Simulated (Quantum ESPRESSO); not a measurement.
# Bands by layer and vacuum level of monolayer T-TaS2, strain +3 %, part 3 of 4

How far below the vacuum do the levels of monolayer T-TaS2, strain +3 % lie, and where along the normal do they sit? The plain 1×1 cell leaves out the charge-density wave that the real sheet forms. Spin–orbit coupling is left out of the bands unless a step names it.

Quantum ESPRESSO 7.5; DFT, PBEsol, plane waves, ultrasoft GBRV pseudopotentials, scalar-relativistic.

So far: The structure; Relaxing the atoms; Self-consistent run; Planar potential and vacuum level.

## 5. Bands by layer

The bands are solved at chosen points on the fixed potential, and their plane-wave coefficients give each state's share by layer.

Contents of bands.in:

```
&control
  calculation = 'bands'
  prefix = 'pes'
  outdir = './tmp'
  pseudo_dir = './pp'
  verbosity = 'high'
/
&system
  ibrav = 0
  nat = 3
  ntyp = 2
  ecutwfc = 40.0
  ecutrho = 200.0
  occupations = 'smearing'
  nbnd = 21
  smearing = 'fd'
  degauss = 0.00147
  nspin = 2
  starting_magnetization(2) = -0.046
/
&electrons
  conv_thr = 1.8e-08
  mixing_beta = 0.3
  electron_maxstep = 120
  mixing_mode = 'local-TF'
  diago_full_acc = .true.
/
ATOMIC_SPECIES
S 32.0600 s_pbesol_v1.4.uspp.F.UPF
Ta 180.9479 ta_pbesol_v1.uspp.F.UPF
CELL_PARAMETERS angstrom
 3.450499990 0.000000000 0.000000000
 -1.725249990 2.988219250 0.000000000
 0.000000000 0.000000000 17.929998710
ATOMIC_POSITIONS crystal
S 0.333333510 0.666667010 0.581706670
Ta 0.000000000 0.000000000 0.500000040
S 0.666666720 0.333333450 0.418293390
K_POINTS crystal
48
 0.33333333 0.33333333 0.00000000 1
 0.31666667 0.31666667 0.00000000 1
 0.30000000 0.30000000 0.00000000 1
 0.28333333 0.28333333 0.00000000 1
 0.26666667 0.26666667 0.00000000 1
 0.25000000 0.25000000 0.00000000 1
 ! [... 40 more points ...]
 0.36666667 0.26666667 0.00000000 1
 0.35000000 0.30000000 0.00000000 1
```

Run with:

```sh
$ OMP_NUM_THREADS=1 mpirun -n 4 pw.x -nk 4 -in bands.in > bands.out
```

The program printed:

```text
[banner, memory and clock lines left out]
Program PWSCF v.7.5 starts

          URL

     Atomic positions and unit cell read from directory:
     ./tmp/pes.save/

     Message from routine setup:
     using ibrav=0 with symmetry is DISCOURAGED, use correct ibrav instead

     G-vector sticks info

     bravais-lattice index     =            0
     lattice parameter (alat)  =       6.5205  a.u.
     unit-cell volume          =    1247.5885 (a.u.)^3
     number of atoms/cell      =            3
     number of atomic types    =            2
     number of electrons       =        25.00
     number of Kohn-Sham states=           21
     kinetic-energy cutoff     =      40.0000  Ry
     charge density cutoff     =     200.0000  Ry
     Exchange-correlation= SLA  PW   PSX  PSC
                           (   1   4  10   8   0   0   0)

     celldm(1)=   6.520500  celldm(2)=   0.000000  celldm(3)=   0.000000
     celldm(4)=   0.000000  celldm(5)=   0.000000  celldm(6)=   0.000000

     crystal axes: (cart. coord. in units of alat)
               a(1) = (   1.000000   0.000000   0.000000 )
               a(2) = (  -0.500000   0.866025   0.000000 )
               a(3) = (   0.000000   0.000000   5.196348 )

     reciprocal axes: (cart. coord. in units 2 pi/alat)
               b(1) = (  1.000000  0.577351 -0.000000 )
               b(2) = (  0.000000  1.154701  0.000000 )
               b(3) = (  0.000000 -0.000000  0.192443 )

     PseudoPot. # 1 for S  read from file:
     ./pp/s_pbesol_v1.4.uspp.F.UPF
     Pseudo is Ultrasoft + core correction, Zval =  6.0
     Generated by new atomic code, or converted to UPF format
     Using radial grid of  907 points,  6 beta functions with:
                l(1) =   0
                l(2) =   0
                l(3) =   1
                l(4) =   1
                l(5) =   2
                l(6) =   2
     Q(r) pseudized with  8 coefficients,  rinner =    1.300   1.300   1.300
                                                       1.300   1.300

     PseudoPot. # 2 for Ta read from file:
     ./pp/ta_pbesol_v1.uspp.F.UPF
     Pseudo is Ultrasoft + core correction, Zval = 13.0
     Generated by new atomic code, or converted to UPF format
     Using radial grid of  921 points,  7 beta functions with:
                l(1) =   0
                l(2) =   0
                l(3) =   1
                l(4) =   1
                l(5) =   2
                l(6) =   2
                l(7) =   3
     Q(r) pseudized with  6 coefficients,  rinner =    1.300   1.300   1.300
                                                       1.300   1.300   1.300
                                                       1.300

     atomic species   valence    mass     pseudopotential
     S                 6.00    32.06000     S ( 1.00)
     Ta               13.00   180.94790     Ta( 1.00)

     Starting magnetic structure
     atomic species   magnetization
     S               0.000
     Ta             -0.046

     12 Sym. Ops., with inversion, found

                                    s                        frac. trans.

      isym =  1     identity

 cryst.   s( 1) = (     1          0          0      )
                  (     0          1          0      )
                  (     0          0          1      )

 cart.    s( 1) = (  1.0000000  0.0000000  0.0000000 )
                  (  0.0000000  1.0000000  0.0000000 )
                  (  0.0000000  0.0000000  1.0000000 )

      isym =  2     180 deg rotation - cart. axis [1,0,0]

 cryst.   s( 2) = (     1          0          0      )
                  (    -1         -1          0      )
                  (     0          0         -1      )

 cart.    s( 2) = (  1.0000000 -0.0000000  0.0000000 )
                  (  0.0000000 -1.0000000  0.0000000 )
                  (  0.0000000  0.0000000 -1.0000000 )

      isym =  3     120 deg rotation - cryst. axis [0,0,1]

 cryst.   s( 3) = (     0          1          0      )
                  (    -1         -1          0      )
                  (     0          0          1      )

 cart.    s( 3) = ( -0.5000000 -0.8660258  0.0000000 )
                  (  0.8660250 -0.5000000  0.0000000 )
                  (  0.0000000  0.0000000  1.0000000 )

      isym =  4     120 deg rotation - cryst. axis [0,0,-1]

 cryst.   s( 4) = (    -1         -1          0      )
                  (     1          0          0      )
                  (     0          0          1      )

 cart.    s( 4) = ( -0.5000000  0.8660258  0.0000000 )
                  ( -0.8660250 -0.5000000  0.0000000 )
                  (  0.0000000  0.0000000  1.0000000 )

      isym =  5     180 deg rotation - cryst. axis [0,1,0]

 cryst.   s( 5) = (    -1         -1          0      )
[...]
cart.    s( 5) = ( -0.5000000 -0.8660258  0.0000000 )
[...]
isym =  6     180 deg rotation - cryst. axis [1,1,0]

 cryst.   s( 6) = (     0          1          0      )
[...]
cart.    s( 6) = ( -0.5000000  0.8660258  0.0000000 )
[...]
isym =  7     inversion

 cryst.   s( 7) = (    -1          0          0      )
[...]
cart.    s( 7) = ( -1.0000000 -0.0000000  0.0000000 )
[...]
isym =  8     inv. 180 deg rotation - cart. axis [1,0,0]

 cryst.   s( 8) = (    -1          0          0      )
[...]
cart.    s( 8) = ( -1.0000000  0.0000000  0.0000000 )
[...]
isym =  9     inv. 120 deg rotation - cryst. axis [0,0,1]

 cryst.   s( 9) = (     0         -1          0      )
[...]
cart.    s( 9) = (  0.5000000  0.8660258  0.0000000 )
[...]
isym = 10     inv. 120 deg rotation - cryst. axis [0,0,-1]

 cryst.   s(10) = (     1          1          0      )
[...]
cart.    s(10) = (  0.5000000 -0.8660258  0.0000000 )
[...]
isym = 11     inv. 180 deg rotation - cryst. axis [0,1,0]

 cryst.   s(11) = (     1          1          0      )
                  (     0         -1          0      )
                  (     0          0          1      )

 cart.    s(11) = (  0.5000000  0.8660258  0.0000000 )
                  (  0.8660250 -0.5000000  0.0000000 )
                  (  0.0000000  0.0000000  1.0000000 )

      isym = 12     inv. 180 deg rotation - cryst. axis [1,1,0]

 cryst.   s(12) = (     0         -1          0      )
                  (    -1          0          0      )
                  (     0          0          1      )

 cart.    s(12) = (  0.5000000 -0.8660258  0.0000000 )
                  ( -0.8660250 -0.5000000  0.0000000 )
                  (  0.0000000  0.0000000  1.0000000 )

[...]
k(   44) = (   0.4166667   0.1666667   0.0000000), wk =   0.0208333
        k(   45) = (   0.4000000   0.2000000   0.0000000), wk =   0.0208333
        k(   46) = (   0.3833333   0.2333333   0.0000000), wk =   0.0208333
        k(   47) = (   0.3666667   0.2666667   0.0000000), wk =   0.0208333
        k(   48) = (   0.3500000   0.3000000   0.0000000), wk =   0.0208333

     Dense  grid:    59715 G-vectors     FFT dimensions: (  30,  30, 160)

     Smooth grid:    42479 G-vectors     FFT dimensions: (  27,  27, 144)

     Dynamical RAM for                 wfc:       1.71 MB

     Dynamical RAM for     wfc (w. buffer):       1.71 MB

     Dynamical RAM for           str. fact:       1.82 MB

     Dynamical RAM for           local pot:       0.00 MB

     Dynamical RAM for          nlocal pot:       4.96 MB

     Dynamical RAM for                qrad:       4.24 MB

     Dynamical RAM for          rho,v,vnew:      12.06 MB

     Dynamical RAM for           G-vectors:       3.74 MB

     Dynamical RAM for          h,s,v(r/c):       0.08 MB

     Dynamical RAM for          <psi|beta>:       0.02 MB

     Dynamical RAM for                 psi:       3.42 MB

     Dynamical RAM for                hpsi:       3.42 MB

     Dynamical RAM for                spsi:       3.42 MB

     Dynamical RAM for      wfcinit/wfcrot:       3.43 MB

     Dynamical RAM for           addusdens:      82.23 MB

     Generating pointlists ...
     new r_m :   0.2956 (alat units)  1.9276 (a.u.) for type    1
     new r_m :   0.2956 (alat units)  1.9276 (a.u.) for type    2

     The potential is recalculated from file :
     ./tmp/pes.save/charge-density

     negative rho (up, down):  4.787E-02 4.787E-02
     Starting wfcs are   21 randomized atomic wfcs

     Band Structure Calculation
     Davidson diagonalization with overlap

     Computing kpt #:     1  of    24 on this pool

     Computing kpt #:     2  of    24 on this pool

     Computing kpt #:     3  of    24 on this pool

     Computing kpt #:     4  of    24 on this pool

     Computing kpt #:     5  of    24 on this pool

     Computing kpt #:     6  of    24 on this pool

     Computing kpt #:     7  of    24 on this pool

     Computing kpt #:     8  of    24 on this pool

     Computing kpt #:     9  of    24 on this pool

     Computing kpt #:    10  of    24 on this pool

     Computing kpt #:    11  of    24 on this pool

     Computing kpt #:    12  of    24 on this pool

     Computing kpt #:    13  of    24 on this pool

     Computing kpt #:    14  of    24 on this pool

     Computing kpt #:    15  of    24 on this pool

     Computing kpt #:    16  of    24 on this pool

     Computing kpt #:    17  of    24 on this pool

     Computing kpt #:    18  of    24 on this pool

     Computing kpt #:    19  of    24 on this pool

     Computing kpt #:    20  of    24 on this pool

     Computing kpt #:    21  of    24 on this pool

     Computing kpt #:    22  of    24 on this pool

     Computing kpt #:    23  of    24 on this pool

     Computing kpt #:    24  of    24 on this pool

     ethr =  7.20E-11,  avg # of iterations = 58.1

     End of band structure calculation

 ------ SPIN UP ------------

          k = 0.3333 0.5774 0.0000 (  5262 PWs)   bands (ev):

   -69.2273 -35.8099 -35.8099 -35.5932 -13.0824 -13.0823  -5.7184  -5.5045
    -5.5044  -3.7808  -3.7807  -3.6053   0.6647   1.4021   1.4021   3.9552
     3.9553   6.2518   7.8460   7.8460   7.9549

          k = 0.3167 0.5485 0.0000 (  5304 PWs)   bands (ev):

   -69.2274 -35.8204 -35.7987 -35.5935 -13.1134 -13.0610  -5.8301  -5.5085
    -5.3568  -3.8528  -3.7747  -3.5421   0.6418   1.3063   1.5218   3.7353
     4.1931   6.2517   7.6222   7.6820   8.2731

          k = 0.3000 0.5196 0.0000 (  5316 PWs)   bands (ev):

   -69.2275 -35.8284 -35.7871 -35.5941 -13.1434 -13.0626  -5.9566  -5.5039
    -5.1411  -3.9485  -3.8005  -3.4259   0.5992   1.2083   1.6605   3.5395
     4.4423   6.2528   7.3484   7.4636   8.5426

          k = 0.2833 0.4907 0.0000 (  5312 PWs)   bands (ev):

   -69.2277 -35.8336 -35.7754 -35.5950 -13.1717 -13.0905  -6.0325  -5.4955
    -4.9236  -4.0238  -3.8609  -3.2914   0.5540   1.1108   1.7834   3.3851
     4.6752   6.2574   7.0969   7.2416   8.2488

          k = 0.2667 0.4619 0.0000 (  5315 PWs)   bands (ev):

   -69.2280 -35.8358 -35.7637 -35.5965 -13.1975 -13.1461  -6.0504  -5.4882
    -4.7175  -4.0645  -3.9529  -3.1445   0.5042   1.0152   1.8766   3.2769
     4.8531   6.2679   6.8919   7.0549   7.8562

          k = 0.2500 0.4330 0.0000 (  5327 PWs)   bands (ev):

   -69.2284 -35.8349 -35.7523 -35.5985 -13.2291 -13.2205  -6.0096  -5.4855
    -4.5373  -4.0644  -4.0629  -2.9883   0.4417   0.9225   1.9452   3.2005
     4.9268   6.2857   6.7611   6.9185   7.5101

          k = 0.2333 0.4041 0.0000 (  5313 PWs)   bands (ev):

   -69.2289 -35.8305 -35.7411 -35.6009 -13.3367 -13.2405  -5.9136  -5.4871
    -4.4294  -4.1479  -4.0161  -2.8263   0.3631   0.8339   2.0014   3.1328
     4.8643   6.3046   6.7008   6.7995   7.2604

          k = 0.2167 0.3753 0.0000 (  5329 PWs)   bands (ev):

   -69.2294 -35.8233 -35.7305 -35.6037 -13.4651 -13.2574  -5.7695  -5.4896
    -4.4886  -4.1046  -3.9256  -2.6628   0.2737   0.7508   2.0465   3.0631
     4.6823   6.2760   6.6387   6.6720   7.1351

          k = 0.2000 0.3464 0.0000 (  5339 PWs)   bands (ev):

[...]
4.4272   6.1072   6.4958   6.6563   6.9965

          k = 0.1833 0.3175 0.0000 (  5325 PWs)   bands (ev):

[...]
4.1401   5.8569   6.2769   6.7269   6.7927

          k = 0.1667 0.2887 0.0000 (  5331 PWs)   bands (ev):

[...]
3.8509   5.5971   6.0255   6.5299   6.8641

          k = 0.1500 0.2598 0.0000 (  5339 PWs)   bands (ev):

[...]
3.5839   5.3485   5.7715   6.2850   6.9827

          k = 0.1333 0.2309 0.0000 (  5355 PWs)   bands (ev):

[...]
3.3621   5.1172   5.5290   6.0450   7.0616

          k = 0.1167 0.2021 0.0000 (  5367 PWs)   bands (ev):

[...]
3.3367   4.9046   5.3047   5.8114   6.8872

          k = 0.1000 0.1732 0.0000 (  5359 PWs)   bands (ev):

[...]
3.4529   4.7102   5.1015   5.5844   6.5059

          k = 0.0833 0.1443 0.0000 (  5365 PWs)   bands (ev):

[...]
3.5600   4.5324   4.9212   5.3675   6.1346

[...]
------ SPIN DOWN ----------

[...]
k = 0.4667 0.3464 0.0000 (  5302 PWs)   bands (ev):

[...]
4.5775   4.9616   5.8151   7.1351   8.1134

          k = 0.4500 0.3753 0.0000 (  5290 PWs)   bands (ev):

[...]
4.6396   5.2197   5.8780   7.4153   7.9844

          k = 0.4333 0.4041 0.0000 (  5304 PWs)   bands (ev):

[...]
4.6889   5.5253   5.9668   7.7501   7.8504

          k = 0.4167 0.4330 0.0000 (  5314 PWs)   bands (ev):

[...]
4.6990   5.8704   6.0687   7.7583   8.0948

          k = 0.4000 0.4619 0.0000 (  5304 PWs)   bands (ev):

   -69.2276 -35.8496 -35.7573 -35.5951 -13.2979 -12.9644  -6.4218  -5.3504
    -4.5473  -4.0570  -3.8824  -3.2018   0.1102   1.6525   1.6599   3.5108
     4.6522   6.1587   6.2465   7.7397   8.3656

          k = 0.3833 0.4907 0.0000 (  5308 PWs)   bands (ev):

   -69.2274 -35.8409 -35.7710 -35.5943 -13.2350 -12.9913  -6.2456  -5.4109
    -4.8097  -3.9833  -3.8916  -3.3023   0.3219   1.5129   1.6232   3.5161
     4.5437   6.2162   6.6452   7.7943   8.4835

          k = 0.3667 0.5196 0.0000 (  5302 PWs)   bands (ev):

   -69.2273 -35.8312 -35.7848 -35.5937 -13.1747 -13.0204  -6.0532  -5.4571
    -5.0938  -3.9030  -3.8545  -3.4186   0.5032   1.4009   1.5665   3.5988
     4.3804   6.2424   7.0580   7.8759   8.4051

          k = 0.3500 0.5485 0.0000 (  5302 PWs)   bands (ev):

   -69.2272 -35.8208 -35.7980 -35.5933 -13.1220 -13.0511  -5.8541  -5.4880
    -5.3533  -3.8216  -3.8113  -3.5368   0.6262   1.3536   1.4910   3.7505
     4.1775   6.2506   7.4751   7.9113   8.1861

     XML data file, pseudopotentials, collected wavefunctions

                                        0.00s GPU  (    1399 calls)
```

It took 54 s on 4 MPI ranks of Intel Xeon at 2.70GHz, shared host; 3.6 min of CPU time.

A(k,E), total, spin up over k along the path and E. Zero: Fermi level.

Ten even steps from '_' (0.02 eV⁻¹) to '@' (4.26 eV⁻¹), each cell a mean:
```
++::________--....::==%%@@%%++------==**::______..--::::--++
__..------::--++**++--..__..----::----______________..::..__
__________....__________________....________________________
____..::----::__________________________::--======--..______
++==::..____..--::________________::==**==----------**##**++
::------::______::--..______..--++++--..________________..::
------========----::--------====::____________________..----
________..--------++****==++++::..__________________::::____
______________________..--::....::----..________..::..______
______________________::**--__________::--------::__________
__________________..--++..====::____________________________
__________::----==##**..__..++**##**++::..::::::____________
______----..__::----..::----..::__..::==++++====++--..______
------..__..--::--______________::________........====------
%%##**++****==--________________::--..........__....++####%%
____::++++::::------==**##**++----==++++************++--____
__::--..__::--..------______::----::----------------::::--__
@@++====++##****--______________::====::....________::--++@@
::------::______..----::::::----::____--::____________::--::
________________________..______________..--::....----::____
____________________________________________..::::__________
____________________________________________________________
```
Columns: k along the path (Å⁻¹) from 0 to 2.87; rows upwards: E (eV) from -7.7 to 4.22.

A(k,E), total, spin dn over k along the path and E. Zero: Fermi level.

Ten even steps from '0' (0.02 eV⁻¹) to '9' (4.26 eV⁻¹), each cell a mean:
```
520000311248985333462000132235
013332366531013323300000001210
000001100000000011000000000000
001233200000000000002344431000
542100132000000002464333336765
233320002310001355310000000012
333444433233334420000000000133
000013333566455210000000002200
000000000001321123310000121000
000000000002630000023333200000
000000000135144200000000000000
000002334761015676521222000000
000331023312331201245544531000
333101323000000020000111144333
876566430000000023111110115778
002552233346765334556666665300
023102313330002332333333332230
954457663000000024421100002359
233320001332223320032000000232
000000000000100000001321133200
000000000000000000000012200000
000000000000000000000000000000
```
Columns: k along the path (Å⁻¹) from 0 to 2.87; rows upwards: E (eV) from -7.7 to 4.22.

A(k,E), top over k along the path and E. Zero: Fermi level.

Ten even steps from '_' (0.01 eV⁻¹) to '@' (2.54 eV⁻¹), each cell a mean:
```
--..________::..__::==%%@@%%==--------++::______..::::..::--
__..::::::::::==++==--..__..----::::::________________..____
__________..____________________..__________________________
__________....__________________________....________________
::..__________....________________..::::..__________....::::
....::::..______..::..________::--::..____________________..
__....::::::::::::..::--------::..______________________..__
__________......::::--::..::--..____________________....____
________________________....____..::::____________..________
______________________--%%==__________..::::::::..__________
__________________..--**::++++::____________________________
__________--======####..__..**######++--::::::::____________
______--==..__::----..------..--__..::++**++====++--..______
--====..__..--::--..____________--________........====--==--
%%##**++****==--________________..--........______..++**##%%
____::++++::..--::::--======--::::--++==******++++++==::____
__::--..__::--..::::::______..::::::--------====----::::::__
%%==----++**++++--______________::----::....________..--==%%
..------::______..::::::::::::::..____::::____________..--..
________________________..______________..--::__..::::..____
____________________________________________..::..__________
____________________________________________________________
```
Columns: k along the path (Å⁻¹) from 0 to 2.87; rows upwards: E (eV) from -7.7 to 4.22.

[end of part 3 of 4]

[Logs are printed without paths, hosts, clocks, repeated set-up lines and the standing remarks that a program may print on its own settings, such as how far it seeks lower states.]

[Hosts, paths, dates, database ids (printed as entryN), source tags and the programs' standing remarks are cut or masked in the printed files.]

[Maps of the electrostatic potential energy from the unnamed code leave out the sawtooth potential of an applied field or a dipole correction, so their vacuum need not be flat; work functions include it.]
